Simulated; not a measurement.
# Bands by layer and vacuum level of monolayer HfBrN, part 4 of 4

Aim: the bands that angle-resolved photoemission would see on monolayer HfBrN, and the vacuum level.

DFT, r2SCAN, plane-wave PAW, default files, scalar-relativistic (the session's first sound run).

So far, gap on the k-mesh (eV): step 2 (the crystal that the slab is cut from) 2.48.

## (6) Density and potential on the grid

This step: DFT, r2SCAN, plane-wave PAW, default files, scalar-relativistic.

The density, the localisation function and the potential are written on the grid, to look at the bonding.

Input file input.yaml:

```yaml
crystal:
  lattice:
    - [3.5605061153, 0.0, 0.0]
    - [0.0, 4.097948265, 0.0]
    - [0.0, 0.0, 20.8658184]
  atoms:
    - { symbol: Br, position: [0.5, 0.5, 0.6408747507] }
    - { symbol: Hf, position: [0.0, 0.5, 0.5414245508] }
    - { symbol: "N", position: [0.0, 0.0, 0.5144616283] }
    - { symbol: "N", position: [0.5, 0.5, 0.4855383717] }
    - { symbol: Hf, position: [0.5, 0.0, 0.4585754492] }
    - { symbol: Br, position: [0.0, 0.0, 0.3591252493] }
kpoints:
  mp_grid: { grid: [8, 6, 1] }
scf:
  occupations: { method: fermi_dirac, width: 0.02 }
  n_extra_bands: 8
hamiltonian:
  xc: r2scan
  pseudopotentials: { kind: paw }
output:
  forces: true
  write_density: true
  write_potential: true
  elf: true
  volumetric_format: npy
```

Run with:

```
dft run input.yaml --threads 4 --pin off --max-ram 12288MiB --backend cpu --events-out ev --progress --plain --runs-dir out
```

Numbers of over 12 decimals in the logs are rounded to 6 here.

Output:

```text
[...]
Crystal: 6 atoms, lattice volume = 304.448 Å³
Basis set: ecut = 500 eV, 7735 PW (Γ), exchange–correlation on 108×120×640 points (64 copies of the dense FFT grid, shifted against one another)
Bands: 46, of which v1, the nominal top of the filled ones, is band 38 counted from 1 (37 counted from 0)
Symmetry: 8 space group operations
[...]
k-points: 20 of 48
[...]
SCF iter   1: F=—  HF=-37832.805814 eV  |F-HF|=—  |Δ(HF+E_count)|=         —  Δρ=3.99e-3  dr2=4.69e-2  dr2_τ=3.22e-1  ethr=1.77e-3  ⟨swp⟩=9.6  Hψ=4264  notcnv=0
[...]
SCF iter   8: F=-37832.875739 eV  HF=-37832.875739 eV  |F-HF|=2.62e-8  |Δ(HF+E_count)|=   8.22e-7  Δρ=2.17e-6  dr2=1.96e-8  dr2_τ=1.15e-9  ethr=1.32e-10  ⟨swp⟩=18.5  Hψ=8916  notcnv=0
SCF 1 converged in 8 iterations: F = -37832.875739 eV  dr2 = 1.96e-8
[...]
SCF converged after 8 iterations
Free energy (F): -37832.875739 eV
[...]
Internal energy: -37832.875739 eV  (E = F + TS)
E sigma→0 (E₀):  -37832.875739 eV
Fermi energy:    1.016383 eV
[...]
--- Forces (eV/Å), atoms counted from 1 ---
  atom   1  Br     0.00000000     0.00000000     0.03130483
  atom   2  Hf     0.00000000     0.00000000     0.01962233
  atom   3  N      0.00000000     0.00000000     0.00292284
  atom   4  N      0.00000000     0.00000000    -0.00292284
  atom   5  Hf     0.00000000     0.00000000    -0.01962233
  atom   6  Br     0.00000000     0.00000000    -0.03130483
  max |Σ_I F_I| component: 1.01e-28 eV/Å
--- Band table (eV; the first three rows and the last of 20) ---
  k-point 0: bands = [... 34 lower, -2.0427, -1.6497, -0.9508, -0.2551, 2.2879, 3.4089, 3.7208, 4.6981, ... 4 higher]
  k-point 1: bands = [... 34 lower, -2.1406, -1.6341, -1.1944, -0.7472, 2.9679, 3.5898, 3.6228, 4.1305, ... 4 higher]
  k-point 2: bands = [... 34 lower, -2.0631, -1.7706, -1.5906, -1.4339, 3.4636, 3.4989, 3.8756, 4.1672, ... 4 higher]
  k-point 19: bands = [... 34 lower, -2.1930, -2.1930, -2.0006, -2.0006, 3.6782, 3.6782, 3.6887, 3.6887, ... 4 higher]
```

Run time: 7.5 s. Hardware: 4 threads of Intel Xeon Platinum 8488C (Sapphire Rapids), shared host; peak memory 1.4 GiB.

Numbers from this step:

- free energy: -37832.8757 eV
- Fermi energy: 1.016 eV
- gap on the k-mesh: 2.543 eV
- ionisation potential, upper face: 6.396 eV
- upper vacuum level less the lowest empty level (Kohn–Sham affinity): 3.853 eV
- ionisation potential, lower face: 6.396 eV

Electrostatic potential energy in the ca plane at fractional y = 0.000, with atoms of N and Hf and Br within 0.2 Å of it. With pseudopotentials it is smooth inside the atoms' cores, unlike the true potential.

Ten even steps from '0' (-50 eV) to '9' (6 eV), each cell a mean:
```
99999999999999999500027888720289999999999999
99999999999999999842368877776899999999999999
99999999999999999988887532468999999999999999
99999999999999999999986312147999999999999999
99999999999999999999986222137899999999999999
99999999999999999999987411258999999999999999
99999999999999999976688755678999999999999999
99999999999999999610048888852589999999999999
99999999999999998400017999710179999999999999
```
Columns run along c (16.0 Å, from fractional 0.03 to 0.79 of the cell; values clipped at the 3rd and 97th percentile), rows up along a (3.6 Å). Atoms in or near the plane, at fractional coordinates: N at (0.51, 0.00), Hf at (0.46, 0.50), Br at (0.36, 0.00).

Valence density in the ca plane at fractional y = 0.000, with atoms of N and Hf and Br within 0.2 Å of it. It is the smooth field of the valence electrons, not physical close to the nuclei.

Values in e/Å³, 5 rows by 16 columns, each cell a mean:
```
 0  0  0  0  0  0  1  1  0  1  2  0  0  0  0  0
 0  0  0  0  0  0  0  0  2  6  0  0  0  0  0  0
 0  0  0  0  0  0  0  0  7 18  0  0  0  0  0  0
 0  0  0  0  0  0  0  1  1  3  1  0  0  0  0  0
 0  0  0  0  0  0  1  1  0  1  3  0  0  0  0  0
```
Columns run along c (16.0 Å, from fractional 0.03 to 0.79 of the cell), rows up along a (3.6 Å). Atoms in or near the plane, at fractional coordinates: N at (0.51, 0.00), Hf at (0.46, 0.50), Br at (0.36, 0.00).

ELF in the ca plane at fractional y = 0.000, with atoms of N and Hf and Br within 0.2 Å of it. It is the smooth field of the valence electrons, not physical close to the nuclei.

Ten even steps from '0' (0.00) to '9' (0.89), each cell a mean:
```
00000000013689711696126865885100000000000000
00000000002579988983112689873000000000000000
00000000000246889842676335631000000000000000
00000000000001233314999721100000000000000000
00000000000000001115989830000000000000000000
00000000000024567623898622310000000000000000
00000000001368999962343368752000000000000000
00000000012689954895114888984100000000000000
00000000013699600496237833886200000000000000
```
Columns run along c (16.0 Å, from fractional 0.09 to 0.86 of the cell), rows up along a (3.6 Å). Atoms in or near the plane, at fractional coordinates: N at (0.51, 0.00), Hf at (0.46, 0.50), Br at (0.36, 0.00).

## (7) What came out

```json
{"ionisation potential": "6.40 eV", "electron affinity (Kohn–Sham)": "3.85 eV"}
```

The valence top of monolayer HfBrN lies 6.40 eV below the vacuum and the lowest empty level 3.85 eV without spin–orbit coupling (6.39 and 3.83 eV with it). The gap on the path is direct at Γ; with spin–orbit coupling it is direct at Γ, 2.56 eV. At 21.2 eV the valence spectrum has its highest listed peaks within 9.95 eV at 1.8 eV (Br 4p), 3.1 eV (Br 4p), 3.7 eV (mixed, Br 4p leading) and 4.9 eV (N 2p). At 1486.7 eV the valence spectrum has its highest listed peak within 13 eV at 11.4 eV (Hf 4f). The shell named is the one with most of the intensity, cross sections included, not always the one with most states there. In the main run, from 1486.7 eV towards hard X-rays the Br 4s share grows by 31 points, as its cross section falls more slowly with photon energy than those of the shells it gains on. With spin-orbit coupling on, the ionisation potential stays within 0.02 eV. Semilocal functionals put filled localised shells such as Hf 4f too near the top of the filled states. The affinity uses the Kohn–Sham gap, which is too small, so the true affinity is lower and the true ionisation potential usually higher.

[Logs are printed without paths, hosts, clocks, repeated set-up lines and the standing remarks that a program may print on its own settings, such as how far it seeks lower states.]

[Hosts, paths, dates, database ids (printed as entryN), source tags and the programs' standing remarks are cut or masked in the printed files.]

[Maps of the electrostatic potential energy from the program leave out the sawtooth potential of an applied field or a dipole correction, so their vacuum need not be flat; work functions include it.]
